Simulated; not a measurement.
# Sharvin conductance of silver for current normal to (210), and the resistance of a 5 nm point contact

## What is wanted

A narrow contact between two pieces of silver has a resistance even if the metal is perfect, because only a limited number of electron states can pass through the opening. Anyone who measures a switch contact, a probe tip or a constriction in a film needs this floor in order to tell how much of the reading is due to dirt, barriers or scattering. This memo finds the ballistic conductance per area for current normal to (210), and from it the resistance of a circular contact of radius 5 nm.

## Model

An electron state moving along the current with velocity v_z > 0 carries a current e v_z per unit length. The one-dimensional density of such states, per spin and per energy, is 1/(h v_z). The velocity cancels, so every open channel contributes e²/h per spin, whether its electrons are fast or slow.

What remains is to count channels. A cross-section A holds one transverse wavevector per area (2π)²/A of wavevector space. The number of channels per spin is therefore

M = A S_⊥/(2π)²

where S_⊥ is the area of the right-moving half of the Fermi surface, projected along the current.

The main approximation enters here: the Fermi surface is taken as the free-electron sphere, with n = k_F³/3π² and S_⊥ = πk_F². With G₀ = 2e²/h, which includes both spins,

G/A = G₀ k_F²/4π

Silver suits this model. Its filled d bands lie well below the Fermi level, which leaves one s electron per atom. The free-electron sphere for that density fits inside the first Brillouin zone. The real surface is close to it, but bulges towards the {111} zone faces and meets them in narrow necks.

For a circular opening of radius a, much smaller than the mean free path λ, the conductance is G/A times the area of the opening:

R_S = 1/[(G/A) πa²]

## Working

| quantity | symbol | value | unit | origin |
| --- | --- | --- | --- | --- |
| valence (s and p) electrons in the cell | Z | 3 | – | from the groups of the elements |
| cell volume | V | 51.17 | Å³ | from the cell |
| cross-section of the cell normal to the current | A | 18.67 | Å² | computed [1] |
| radius of the contact | a | 5 | nm | chosen condition |
| largest error estimate of the full conductance (mostly its k mesh) | δ_G | 2.6 | % | computed [1] |

[1] Computed: unnamed code, plane-wave DFT, PBE, PAW files; ballistic transport by layer matching (Landauer), zero bias.

Constants: G_0 = 7.7481×10⁻⁵ S.

Starting structures of one or more of the runs behind these data were taken from the Crystallography Open Database.

The three atoms of the cell supply three electrons, so the density is

n = Z/V = 3/(51.17 Å³) = 0.05863 Å⁻³

and the Fermi wavevector is

k_F = (3π²n)^(1/3) = (3π² × 0.05863 Å⁻³)^(1/3) = 1.202 Å⁻¹

The cross-section of the cell then carries, per spin,

M = A k_F²/4π = 18.67 Å² × (1.202 Å⁻¹)²/4π = 2.147

channels. This need not be a whole number, since it is an average over transverse wavevectors, each of which has a whole number of channels.

With 10²⁰ Å² in a square metre, the conductance per area is

G/A = 7.7481×10⁻⁵ S × (1.202 Å⁻¹)²/4π × 10²⁰ Å²/m² = 0.8908×10¹⁵ S/m²

The contact of radius 5 nm has

R_S = 1/[0.8908×10¹⁵ S/m² × π × (5×10⁻⁹ m)²] = 14.3 Ω

The same sphere fixes the product of resistivity and mean free path, which is needed to judge whether a contact is ballistic:

ρλ = 3/[4(G/A)] = 3/(4 × 0.8908×10¹⁵ S/m²) = 8.42×10⁻¹⁶ Ω m²

## Check against the computed band structure

| quantity | model | reference value | unit | model less reference |
| --- | --- | --- | --- | --- |
| ballistic conductance per area | 0.8908 | 0.897 (a) | 10¹⁵ S/m² | −0.0062 (−0.7 %) |

(a) Full calculation, as in [1].

The reference is itself a calculation: density-functional theory with the PBE functional, with the open channels of the crystal counted by layer matching. The free-electron value is 0.7 % lower, which is inside the reference's own error estimate of 2.6 %. The two agree.

The electron count fixes the volume enclosed by the Fermi surface in both cases, so the comparison tests only the surface's shape as seen along this direction. It does not vouch for other faces. For current along [111], for example, a neck is seen end-on and leaves a hole in the projection where the sphere would count channels.

## Answer and its doubt

For this face, G/A is about 0.89×10¹⁵ S/m², good to a few per cent. The ballistic resistance of the 5 nm contact is 14.3 Ω, but three things make a real contact less certain than the channel count.

- **Radius.** R_S varies as 1/a², so a 10 % error in the radius changes the resistance by about 20 %.
- **Scattering.** In the diffusive limit the contact has the Maxwell resistance ρ/2a, and adding this to R_S gives Wexler's interpolation in its simplest form. With the relation for ρλ above, the ratio of the two terms is

(ρ/2a)/R_S = 3πa/8λ

If λ is ten times the radius, scattering adds about 12 %. A shorter mean free path adds more, in inverse proportion to λ.

- **Edge of the opening.** The wave nature of the electrons brings a relative correction of order 2π/(k_F a), which is roughly a tenth here before a prefactor set by the shape of the walls. Hard walls keep electrons away from the rim and raise the resistance.

The last two effects push the same way, so 14.3 Ω is best read as a floor for a clean contact of this size.

## What would improve it

For the contact, the most useful measurements are its radius, found independently of its resistance, and the resistivity of the actual silver at the working temperature. The latter gives the Maxwell term directly, and λ through ρλ. For G/A, a denser k mesh in the band-structure calculation would narrow the error of the reference and show how far the sphere and the crystal really differ for this face. Other faces need their own calculation.

## Range of validity

- **Size.** The Sharvin formula holds for 2π/k_F ≪ a ≪ λ. Contacts a few atoms wide have discrete channels and need an atomistic transmission calculation. When a is comparable to λ, the Maxwell term must be added; when a ≫ λ, it dominates.
- **Temperature.** Thermal smearing of the Fermi edge hardly matters in silver. Temperature acts mainly by shortening λ, which narrows the ballistic range from above.
- **Purity.** Alloying, grain boundaries and damage near the neck also shorten λ. An oxide, sulfide or other barrier reflects electrons, and the channel count must then be multiplied by a transmission below one.
- **Bias.** The result is for low voltage. Once the electrons gain enough energy to emit phonons near the contact, backscattering raises the resistance, and at higher bias heating takes over.

Cost of the run (SCF and transmission, PBE, Ag, 3 atoms, k-mesh 11×11×14, cutoff 420 eV): 3.8 min of wall time on 4 threads of Arm Neoverse V1, shared host.
